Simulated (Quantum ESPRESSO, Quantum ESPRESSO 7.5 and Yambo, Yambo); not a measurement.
# A GW chain in Yambo: Cu2O (Cuprite)

Wanted: ground state, empty states, screening and self-energy for Cu2O (Cuprite).

Method: LDA and many-body steps on it, plane waves, in Quantum ESPRESSO 7.5 and Yambo 5.3.0.

The database entry behind the starting cell differs from later determinations by our own check (0.1 to 0.3 % short, probably kX units), so it need not match the best structure at ambient conditions.

In doubt: a PseudoDojo file used here is known to give poor structures and forces, which bears on pressures, cells, forces and phonons.

## (1) Starting point

The structure is cubic, space group Pn-3m (No. 224). Conventional cell: a = 4.260 Å, b = 4.260 Å, c = 4.260 Å, α = 90.00°, β = 90.00°, γ = 90.00°. Nearest to Cu lie 2 O at 1.84 Å. Nearest to O lie 4 Cu at 1.84 Å. Farther neighbours and most contacts between anions are not listed.

Coordinates:

```cif
data_structure
_symmetry_space_group_name_H-M 'Pn-3m:1'
_symmetry_Int_Tables_number 224
_cell_length_a 4.2600
_cell_length_b 4.2600
_cell_length_c 4.2600
_cell_angle_alpha 90.000
_cell_angle_beta 90.000
_cell_angle_gamma 90.000
_cell_volume 77.31
loop_
_atom_site_label
_atom_site_type_symbol
_atom_site_symmetry_multiplicity
_atom_site_Wyckoff_symbol
_atom_site_fract_x
_atom_site_fract_y
_atom_site_fract_z
_atom_site_occupancy
Cu1 Cu 4 b 0.25000 0.25000 0.25000 1
O1 O 2 a 0.00000 0.00000 0.00000 1
```

The cell and positions come from the Crystallography Open Database and are kept as given unless a step says otherwise.

## (2) Ground state

This step: Quantum ESPRESSO 7.5; DFT, LDA, plane waves, norm-conserving pseudopotentials.

The ground-state density comes first.

File pw.in:

```
&control
  calculation = 'scf'
  prefix = 'x'
  outdir = 'o'
  pseudo_dir = 'pseudo'
/
&system
  ibrav = 0
  nat = 6
  ntyp = 2
  ecutwfc = 76.0
  nbnd = 51
  force_symmorphic = .true.
/
&electrons
  conv_thr = 1e-10
  electron_maxstep = 80
  mixing_beta = 0.5
/
ATOMIC_SPECIES
  Cu 63.546 Cu.upf
  O 15.999 O.upf
CELL_PARAMETERS angstrom
  4.2600000000 0.0000000000 0.0000000000
  0.0000000000 4.2600000000 0.0000000000
  0.0000000000 0.0000000000 4.2600000000
ATOMIC_POSITIONS crystal
  Cu 0.2500000000 0.2500000000 0.2500000000
  Cu 0.2500000000 0.7500000000 0.7500000000
  Cu 0.7500000000 0.7500000000 0.2500000000
  Cu 0.7500000000 0.2500000000 0.7500000000
  O 0.0000000000 0.0000000000 0.0000000000
  O 0.5000000000 0.5000000000 0.5000000000
K_POINTS automatic
  6 6 6 0 0 0
```

The run is started by

```bash
$ OMP_NUM_THREADS=1 mpirun -n 4 pw.x -nk 4 -in pw.in > pw.out
```

Log:

```text
Program PWSCF v.7.5 starts

     This program is part of the open-source Quantum ESPRESSO suite
     for quantum simulation of materials; please cite
         "P. Giannozzi et al., J. Phys.:Condens. Matter 21 395502 (2009);
         "P. Giannozzi et al., J. Phys.:Condens. Matter 29 465901 (2017);
         "P. Giannozzi et al., J. Chem. Phys. 152 154105 (2020);
     in publications or presentations arising from this work. More details at
     Message from routine setup:
     using ibrav=0 with symmetry is DISCOURAGED, use correct ibrav instead

     G-vector sticks info

     bravais-lattice index     =            0
     lattice parameter (alat)  =       8.0502  a.u.
     unit-cell volume          =     521.7055 (a.u.)^3
     number of atoms/cell      =            6
     number of atomic types    =            2
     number of electrons       =        88.00
     number of Kohn-Sham states=           51
     kinetic-energy cutoff     =      76.0000  Ry
     charge density cutoff     =     304.0000  Ry
     scf convergence threshold =      1.0E-10
     mixing beta               =       0.5000
     number of iterations used =            8  plain     mixing
     Exchange-correlation= SLA  PW   NOGX NOGC
                           (   1   4   0   0   0   0   0)

     celldm(1)=   8.050233  celldm(2)=   0.000000  celldm(3)=   0.000000
     celldm(4)=   0.000000  celldm(5)=   0.000000  celldm(6)=   0.000000

     crystal axes: (cart. coord. in units of alat)
               a(1) = (   1.000000   0.000000   0.000000 )
               a(2) = (   0.000000   1.000000   0.000000 )
               a(3) = (   0.000000   0.000000   1.000000 )

     reciprocal axes: (cart. coord. in units 2 pi/alat)
               b(1) = (  1.000000  0.000000  0.000000 )
               b(2) = (  0.000000  1.000000  0.000000 )
               b(3) = (  0.000000  0.000000  1.000000 )
     Pseudo is Norm-conserving + core correction, Zval = 19.0
     Generated using ONCVPSP code by D. R. Hamann
     Using radial grid of 1456 points,  6 beta functions with:
     Pseudo is Norm-conserving + core correction, Zval =  6.0
     Generated using ONCVPSP code by D. R. Hamann
     Using radial grid of  926 points,  5 beta functions with:
     Cu               19.00    63.54600     Cu( 1.00)
     O                 6.00    15.99900     O ( 1.00)

     24 Sym. Ops. (no inversion) found

   Cartesian axes

     site n.     atom                  positions (alat units)
         1        Cu     tau(   1) = (   0.2500000   0.2500000   0.2500000  )
         2        Cu     tau(   2) = (   0.2500000   0.7500000   0.7500000  )
         3        Cu     tau(   3) = (   0.7500000   0.7500000   0.2500000  )
         4        Cu     tau(   4) = (   0.7500000   0.2500000   0.7500000  )
         5        O      tau(   5) = (   0.0000000   0.0000000   0.0000000  )
         6        O      tau(   6) = (   0.5000000   0.5000000   0.5000000  )

     number of k points=    20
                       cart. coord. in units 2pi/alat
        k(    1) = (   0.0000000   0.0000000   0.0000000), wk =   0.0092593
        k(    2) = (   0.0000000   0.0000000   0.1666667), wk =   0.0555556
        k(    3) = (   0.0000000   0.0000000   0.3333333), wk =   0.0555556
        k(    4) = (   0.0000000   0.0000000  -0.5000000), wk =   0.0277778
        k(    5) = (   0.0000000   0.1666667   0.1666667), wk =   0.1111111
        k(    6) = (   0.0000000   0.1666667   0.3333333), wk =   0.2222222
        k(    7) = (   0.0000000   0.1666667  -0.5000000), wk =   0.1111111
        k(    8) = (   0.0000000   0.3333333   0.3333333), wk =   0.1111111
        k(    9) = (   0.0000000   0.3333333  -0.5000000), wk =   0.1111111
        k(   10) = (   0.0000000  -0.5000000  -0.5000000), wk =   0.0277778
     [... 8 further rows ...]
        k(   19) = (   0.3333333  -0.5000000  -0.5000000), wk =   0.0555556
        k(   20) = (  -0.5000000  -0.5000000  -0.5000000), wk =   0.0092593

     Dense  grid:    46753 G-vectors     FFT dimensions: (  45,  45,  45)

     Initial potential from superposition of free atoms

     starting charge      87.9991, renormalised to      88.0000
     Starting wfcs are   48 randomized atomic wfcs +    3 random wfcs

     per-process dynamical memory:    58.1 Mb

     Self-consistent Calculation

     iteration #  1     ecut=    76.00 Ry     beta= 0.50

     total energy              =   -1580.60212490 Ry
     estimated scf accuracy    <       1.99548913 Ry

     iteration #  2     ecut=    76.00 Ry     beta= 0.50

     total energy              =   -1581.23541311 Ry
     estimated scf accuracy    <       1.98313927 Ry

     iteration #  3     ecut=    76.00 Ry     beta= 0.50

     total energy              =   -1581.51176807 Ry
     estimated scf accuracy    <       0.03047587 Ry

     iteration #  4     ecut=    76.00 Ry     beta= 0.50

     total energy              =   -1581.52299978 Ry
     estimated scf accuracy    <       0.00612063 Ry

     iteration #  5     ecut=    76.00 Ry     beta= 0.50

     total energy              =   -1581.52228842 Ry
     estimated scf accuracy    <       0.00218502 Ry

     iteration #  6     ecut=    76.00 Ry     beta= 0.50

     total energy              =   -1581.52282532 Ry
     estimated scf accuracy    <       0.00017678 Ry

     iteration #  7     ecut=    76.00 Ry     beta= 0.50

     total energy              =   -1581.52282454 Ry
     estimated scf accuracy    <       0.00004783 Ry

     iteration #  8     ecut=    76.00 Ry     beta= 0.50

     total energy              =   -1581.52282743 Ry
     estimated scf accuracy    <       0.00000445 Ry

     iteration #  9     ecut=    76.00 Ry     beta= 0.50

     total energy              =   -1581.52282733 Ry
     estimated scf accuracy    <       0.00000123 Ry

     iteration # 10     ecut=    76.00 Ry     beta= 0.50

     total energy              =   -1581.52282742 Ry
     estimated scf accuracy    <       0.00000021 Ry

     iteration # 11     ecut=    76.00 Ry     beta= 0.50

     total energy              =   -1581.52282747 Ry
     estimated scf accuracy    <       0.00000001 Ry

     iteration # 12     ecut=    76.00 Ry     beta= 0.50

     End of self-consistent calculation

          k = 0.0000 0.0000 0.0000 (  5743 PWs)   bands (ev):

  -100.3338-100.3320-100.3320-100.3320 -58.3727 -58.3587 -58.3587 -58.3587
   -58.0867 -58.0867 -58.0781 -58.0781 -58.0781 -58.0769 -58.0769 -58.0769
    -8.9773  -8.1769   3.5452   3.5452   3.5452   6.0066   6.0220   6.0220
     6.0220   7.9400   7.9400   8.0238   8.0238   8.0238   8.9664   8.9664
     9.0709   9.0709   9.0709   9.2065   9.2065   9.2065   9.4654   9.4654
     9.4654  10.9200  10.9200  10.9200  11.4279  12.1139  12.1139  18.7375
    18.7375  18.7375  20.1468

          k = 0.0000 0.0000 0.1667 (  5823 PWs)   bands (ev):

  -100.3336-100.3322-100.3321-100.3321 -58.3735 -58.3599 -58.3598 -58.3598
   -58.0881 -58.0876 -58.0800 -58.0800 -58.0798 -58.0774 -58.0774 -58.0771
    -8.9234  -8.2299   3.6182   3.6474   3.6474   5.4389   5.7604   5.7604
     6.4489   7.9883   8.0207   8.0999   8.2299   8.2299   8.9505   8.9868
     9.0089   9.1025   9.1025   9.1074   9.2626   9.2626   9.3217   9.4333
     9.4333  10.0570  10.8472  10.8472  11.6668  12.5596  13.0294  18.3038
    18.6012  18.6013  18.8595

          k = 0.0000 0.0000 0.3333 (  5810 PWs)   bands (ev):

  -100.3333-100.3325-100.3321-100.3321 -58.3702 -58.3626 -58.3598 -58.3598
   -58.0858 -58.0851 -58.0815 -58.0800 -58.0800 -58.0791 -58.0774 -58.0774
    -8.7761  -8.3752   3.8465   3.9210   3.9210   4.7977   5.2478   5.2478
     6.9019   7.9072   8.1394   8.3841   8.5826   8.5826   8.7558   8.8333
     8.9076   9.0427   9.0544   9.0544   9.1990   9.2083   9.3550   9.3550
     9.5418   9.5418  10.6534  10.6534  12.3202  13.6294  13.6496  16.9094
    18.3265  18.3265  18.5281

          k = 0.0000 0.0000-0.5000 (  5846 PWs)   bands (ev):

     [... further k-points ...]

     highest occupied, lowest unoccupied level (ev):    10.9200   11.4279

!    total energy              =   -1581.52282747 Ry
     estimated scf accuracy    <          2.2E-11 Ry

     The total energy is the sum of the following terms:
     one-electron contribution =   -1037.38187371 Ry
     hartree contribution      =     556.76748042 Ry
     xc contribution           =    -200.53099371 Ry
     ewald contribution        =    -900.37744048 Ry

     convergence has been achieved in  12 iterations

     XML data file, charge density, pseudopotentials, collected wavefunctions

=------------------------------------------------------------------------------=
   JOB DONE.
=------------------------------------------------------------------------------=
```

Run time: 28 s. Hardware: 4 MPI ranks of Arm Neoverse V1, shared host; peak memory 0.45 GiB.

This step gave:

| Property | Result |
| --- | --- |
| total energy | -21517.7143 eV |
| gap | 0.5079 eV |
| k of the valence top | 0, 0, 0 |
| k of the conduction bottom | 0, 0, 0 |
| least direct gap | 0.5079 eV |

The gap is direct, at Γ.

## (3) Bands along the symmetry lines

Levels along a band path, at the cheap level, show where the edges lie and whether the meshes to come will hold them.

File pw.in:

```
&control
  calculation = 'bands'
  prefix = 'x'
  outdir = 'o'
  pseudo_dir = 'pseudo'
/
&system
  ibrav = 0
  nat = 6
  ntyp = 2
  ecutwfc = 76.0
  nbnd = 50
  force_symmorphic = .true.
/
&electrons
  conv_thr = 1e-9
  electron_maxstep = 80
  diago_full_acc = .true.
  diago_thr_init = 5e-6
/
ATOMIC_SPECIES
  Cu 63.546 Cu.upf
  O 15.999 O.upf
CELL_PARAMETERS angstrom
  4.2600000000 0.0000000000 0.0000000000
  0.0000000000 4.2600000000 0.0000000000
  0.0000000000 0.0000000000 4.2600000000
ATOMIC_POSITIONS crystal
  Cu 0.2500000000 0.2500000000 0.2500000000
  Cu 0.2500000000 0.7500000000 0.7500000000
  Cu 0.7500000000 0.7500000000 0.2500000000
  Cu 0.7500000000 0.2500000000 0.7500000000
  O 0.0000000000 0.0000000000 0.0000000000
  O 0.5000000000 0.5000000000 0.5000000000
K_POINTS crystal
  50
  0.00000000 0.00000000 0.00000000 1
  0.00000000 0.06250000 0.00000000 1
  0.00000000 0.12500000 0.00000000 1
  0.00000000 0.18750000 0.00000000 1
  0.00000000 0.25000000 0.00000000 1
  0.00000000 0.31250000 0.00000000 1
  0.00000000 0.37500000 0.00000000 1
  0.00000000 0.43750000 0.00000000 1
  0.00000000 0.50000000 0.00000000 1
  0.06250000 0.50000000 0.00000000 1
  0.12500000 0.50000000 0.00000000 1
  0.18750000 0.50000000 0.00000000 1
  0.25000000 0.50000000 0.00000000 1
  0.31250000 0.50000000 0.00000000 1
  0.37500000 0.50000000 0.00000000 1
  0.43750000 0.50000000 0.00000000 1
  0.50000000 0.50000000 0.00000000 1
  0.43750000 0.43750000 0.00000000 1
  0.37500000 0.37500000 0.00000000 1
  0.31250000 0.31250000 0.00000000 1
  0.25000000 0.25000000 0.00000000 1
  0.18750000 0.18750000 0.00000000 1
  0.12500000 0.12500000 0.00000000 1
  0.06250000 0.06250000 0.00000000 1
  0.00000000 0.00000000 0.00000000 1
  0.06250000 0.06250000 0.06250000 1
  0.12500000 0.12500000 0.12500000 1
  0.18750000 0.18750000 0.18750000 1
  0.25000000 0.25000000 0.25000000 1
  0.31250000 0.31250000 0.31250000 1
  0.37500000 0.37500000 0.37500000 1
  0.43750000 0.43750000 0.43750000 1
  0.50000000 0.50000000 0.50000000 1
  0.43750000 0.50000000 0.43750000 1
  0.37500000 0.50000000 0.37500000 1
  0.31250000 0.50000000 0.31250000 1
  0.25000000 0.50000000 0.25000000 1
  0.18750000 0.50000000 0.18750000 1
  0.12500000 0.50000000 0.12500000 1
  0.06250000 0.50000000 0.06250000 1
  0.00000000 0.50000000 0.00000000 1
  0.50000000 0.50000000 0.50000000 1
  0.50000000 0.50000000 0.43750000 1
  0.50000000 0.50000000 0.37500000 1
  0.50000000 0.50000000 0.31250000 1
  0.50000000 0.50000000 0.25000000 1
  0.50000000 0.50000000 0.18750000 1
  0.50000000 0.50000000 0.12500000 1
  0.50000000 0.50000000 0.06250000 1
  0.50000000 0.50000000 0.00000000 1
```

Log:

```text
[banner, memory and clock lines left out]
Program PWSCF v.7.5 starts

     Atomic positions and unit cell read from directory:
     o/x.save/

     Message from routine setup:
     using ibrav=0 with symmetry is DISCOURAGED, use correct ibrav instead

     G-vector sticks info

     bravais-lattice index     =            0
     lattice parameter (alat)  =       8.0502  a.u.
     unit-cell volume          =     521.7055 (a.u.)^3
     number of atoms/cell      =            6
     number of atomic types    =            2
     number of electrons       =        88.00
     number of Kohn-Sham states=           50
     kinetic-energy cutoff     =      76.0000  Ry
     charge density cutoff     =     304.0000  Ry
     Exchange-correlation= SLA  PW   NOGX NOGC
                           (   1   4   0   0   0   0   0)

     celldm(1)=   8.050233  celldm(2)=   0.000000  celldm(3)=   0.000000
     celldm(4)=   0.000000  celldm(5)=   0.000000  celldm(6)=   0.000000

     crystal axes: (cart. coord. in units of alat)
               a(1) = (   1.000000   0.000000   0.000000 )
               a(2) = (   0.000000   1.000000   0.000000 )
               a(3) = (   0.000000   0.000000   1.000000 )

     reciprocal axes: (cart. coord. in units 2 pi/alat)
               b(1) = (  1.000000  0.000000  0.000000 )
               b(2) = (  0.000000  1.000000  0.000000 )
               b(3) = (  0.000000  0.000000  1.000000 )
     Pseudo is Norm-conserving + core correction, Zval = 19.0
     Generated using ONCVPSP code by D. R. Hamann
     Using radial grid of 1456 points,  6 beta functions with:
     Pseudo is Norm-conserving + core correction, Zval =  6.0
     Generated using ONCVPSP code by D. R. Hamann
     Using radial grid of  926 points,  5 beta functions with:
     Cu               19.00    63.54600     Cu( 1.00)
     O                 6.00    15.99900     O ( 1.00)

     24 Sym. Ops. (no inversion) found

   Cartesian axes

     site n.     atom                  positions (alat units)
         1        Cu     tau(   1) = (   0.2500000   0.2500000   0.2500000  )
         2        Cu     tau(   2) = (   0.2500000   0.7500000   0.7500000  )
         3        Cu     tau(   3) = (   0.7500000   0.7500000   0.2500000  )
         4        Cu     tau(   4) = (   0.7500000   0.2500000   0.7500000  )
         5        O      tau(   5) = (   0.0000000   0.0000000   0.0000000  )
         6        O      tau(   6) = (   0.5000000   0.5000000   0.5000000  )

     number of k points=    50
                       cart. coord. in units 2pi/alat
        k(    1) = (   0.0000000   0.0000000   0.0000000), wk =   0.0400000
        k(    2) = (   0.0000000   0.0625000   0.0000000), wk =   0.0400000
        k(    3) = (   0.0000000   0.1250000   0.0000000), wk =   0.0400000
[...]
[... 38 further rows ...]
        k(   49) = (   0.5000000   0.5000000   0.0625000), wk =   0.0400000
        k(   50) = (   0.5000000   0.5000000   0.0000000), wk =   0.0400000

     Dense  grid:    46753 G-vectors     FFT dimensions: (  45,  45,  45)

     The potential is recalculated from file :
     o/x.save/charge-density

     Starting wfcs are   48 randomized atomic wfcs +    2 random wfcs

     Band Structure Calculation

     End of band structure calculation

          k = 0.0000 0.0000 0.0000 (  5743 PWs)   bands (ev):

  -100.3338-100.3320-100.3320-100.3320 -58.3727 -58.3586 -58.3586 -58.3586
   -58.0867 -58.0867 -58.0781 -58.0781 -58.0781 -58.0769 -58.0769 -58.0769
    -8.9773  -8.1769   3.5452   3.5452   3.5452   6.0066   6.0220   6.0220
     6.0220   7.9401   7.9401   8.0238   8.0238   8.0238   8.9665   8.9665
[...]
18.7375  18.7375

          k = 0.0000 0.0625 0.0000 (  5823 PWs)   bands (ev):

  -100.3338-100.3321-100.3321-100.3321 -58.3738 -58.3598 -58.3598 -58.3595
[...]
18.7163  18.7163

          k = 0.0000 0.1250 0.0000 (  5823 PWs)   bands (ev):

  -100.3337-100.3322-100.3321-100.3321 -58.3736 -58.3599 -58.3599 -58.3596
[...]
18.6575  18.6575

[...]
k = 0.5000 0.5000 0.0625 (  5860 PWs)   bands (ev):

  -100.3326-100.3326-100.3325-100.3325 -58.3692 -58.3661 -58.3598 -58.3598
[...]
17.3186  17.3186

          k = 0.5000 0.5000 0.0000 (  5856 PWs)   bands (ev):

  -100.3326-100.3326-100.3325-100.3325 -58.3677 -58.3677 -58.3597 -58.3597
[...]
8.7550   8.7550   9.0457   9.0457   9.1068   9.1068   9.4841   9.4841
     9.7343   9.7343  10.2510  10.2510  12.8115  12.8115  14.7167  14.7167
    17.6160  17.6160

     XML data file, pseudopotentials, collected wavefunctions
```

Run time: 14 s. Hardware: 4 MPI ranks; peak memory 0.31 GiB.

This step gave:

```
gap                        : 0.5079 eV
k of the valence top       : 0, 0, 0
k of the conduction bottom : 0, 0, 0
least direct gap           : 0.5079 eV
```

The gap is 0.508 eV, as in the run before at this level.

The electronic bands at the labelled points (eV, zero at the top of the highest filled band):

```tsv
point	band 41	band 42	band 43	band 44	band 45	band 46	band 47	band 48
Γ	-1.45	0.00	0.00	0.00	0.51	1.19	1.19	7.82
halfway	-1.50	-1.36	-0.16	-0.16	1.03	2.13	2.56	6.96
X	-1.17	-1.17	-0.42	-0.42	2.23	2.23	4.21	4.21
halfway	-1.22	-1.22	-0.56	-0.56	2.21	2.21	3.87	3.87
M	-1.19	-1.19	-0.67	-0.67	1.89	1.89	3.80	3.80
halfway	-1.46	-1.21	-0.57	-0.30	1.44	2.51	3.13	5.35
Γ	-1.45	0.00	0.00	0.00	0.51	1.19	1.19	7.82
halfway	-1.47	-0.84	-0.84	-0.50	1.83	3.12	3.12	4.57
R	-1.05	-0.54	-0.54	-0.54	2.40	2.40	2.40	4.81
halfway	-1.23	-1.07	-0.73	-0.57	2.28	2.86	3.05	4.44
X	-1.17	-1.17	-0.42	-0.42	2.23	2.23	4.21	4.21
jump to R	-1.05	-0.54	-0.54	-0.54	2.40	2.40	2.40	4.81
halfway	-0.93	-0.93	-0.91	-0.58	1.74	3.25	3.25	3.45
M	-1.19	-1.19	-0.67	-0.67	1.89	1.89	3.80	3.80
```

[end of part 1 of 3]

[Paths, hosts, dates, memory and timing lines, banners, echoed tables and standing remarks are left out of the program output.]

[Logs are printed without paths, hosts, clocks, repeated set-up lines and the standing remarks that a program may print on its own settings, such as how far it seeks lower states.]

[Runs of the session that timed out or met a known fault of the program may be left out.]

[Hosts, paths, dates, database ids (printed as entryN), source tags and the programs' standing remarks are cut or masked in the printed files.]
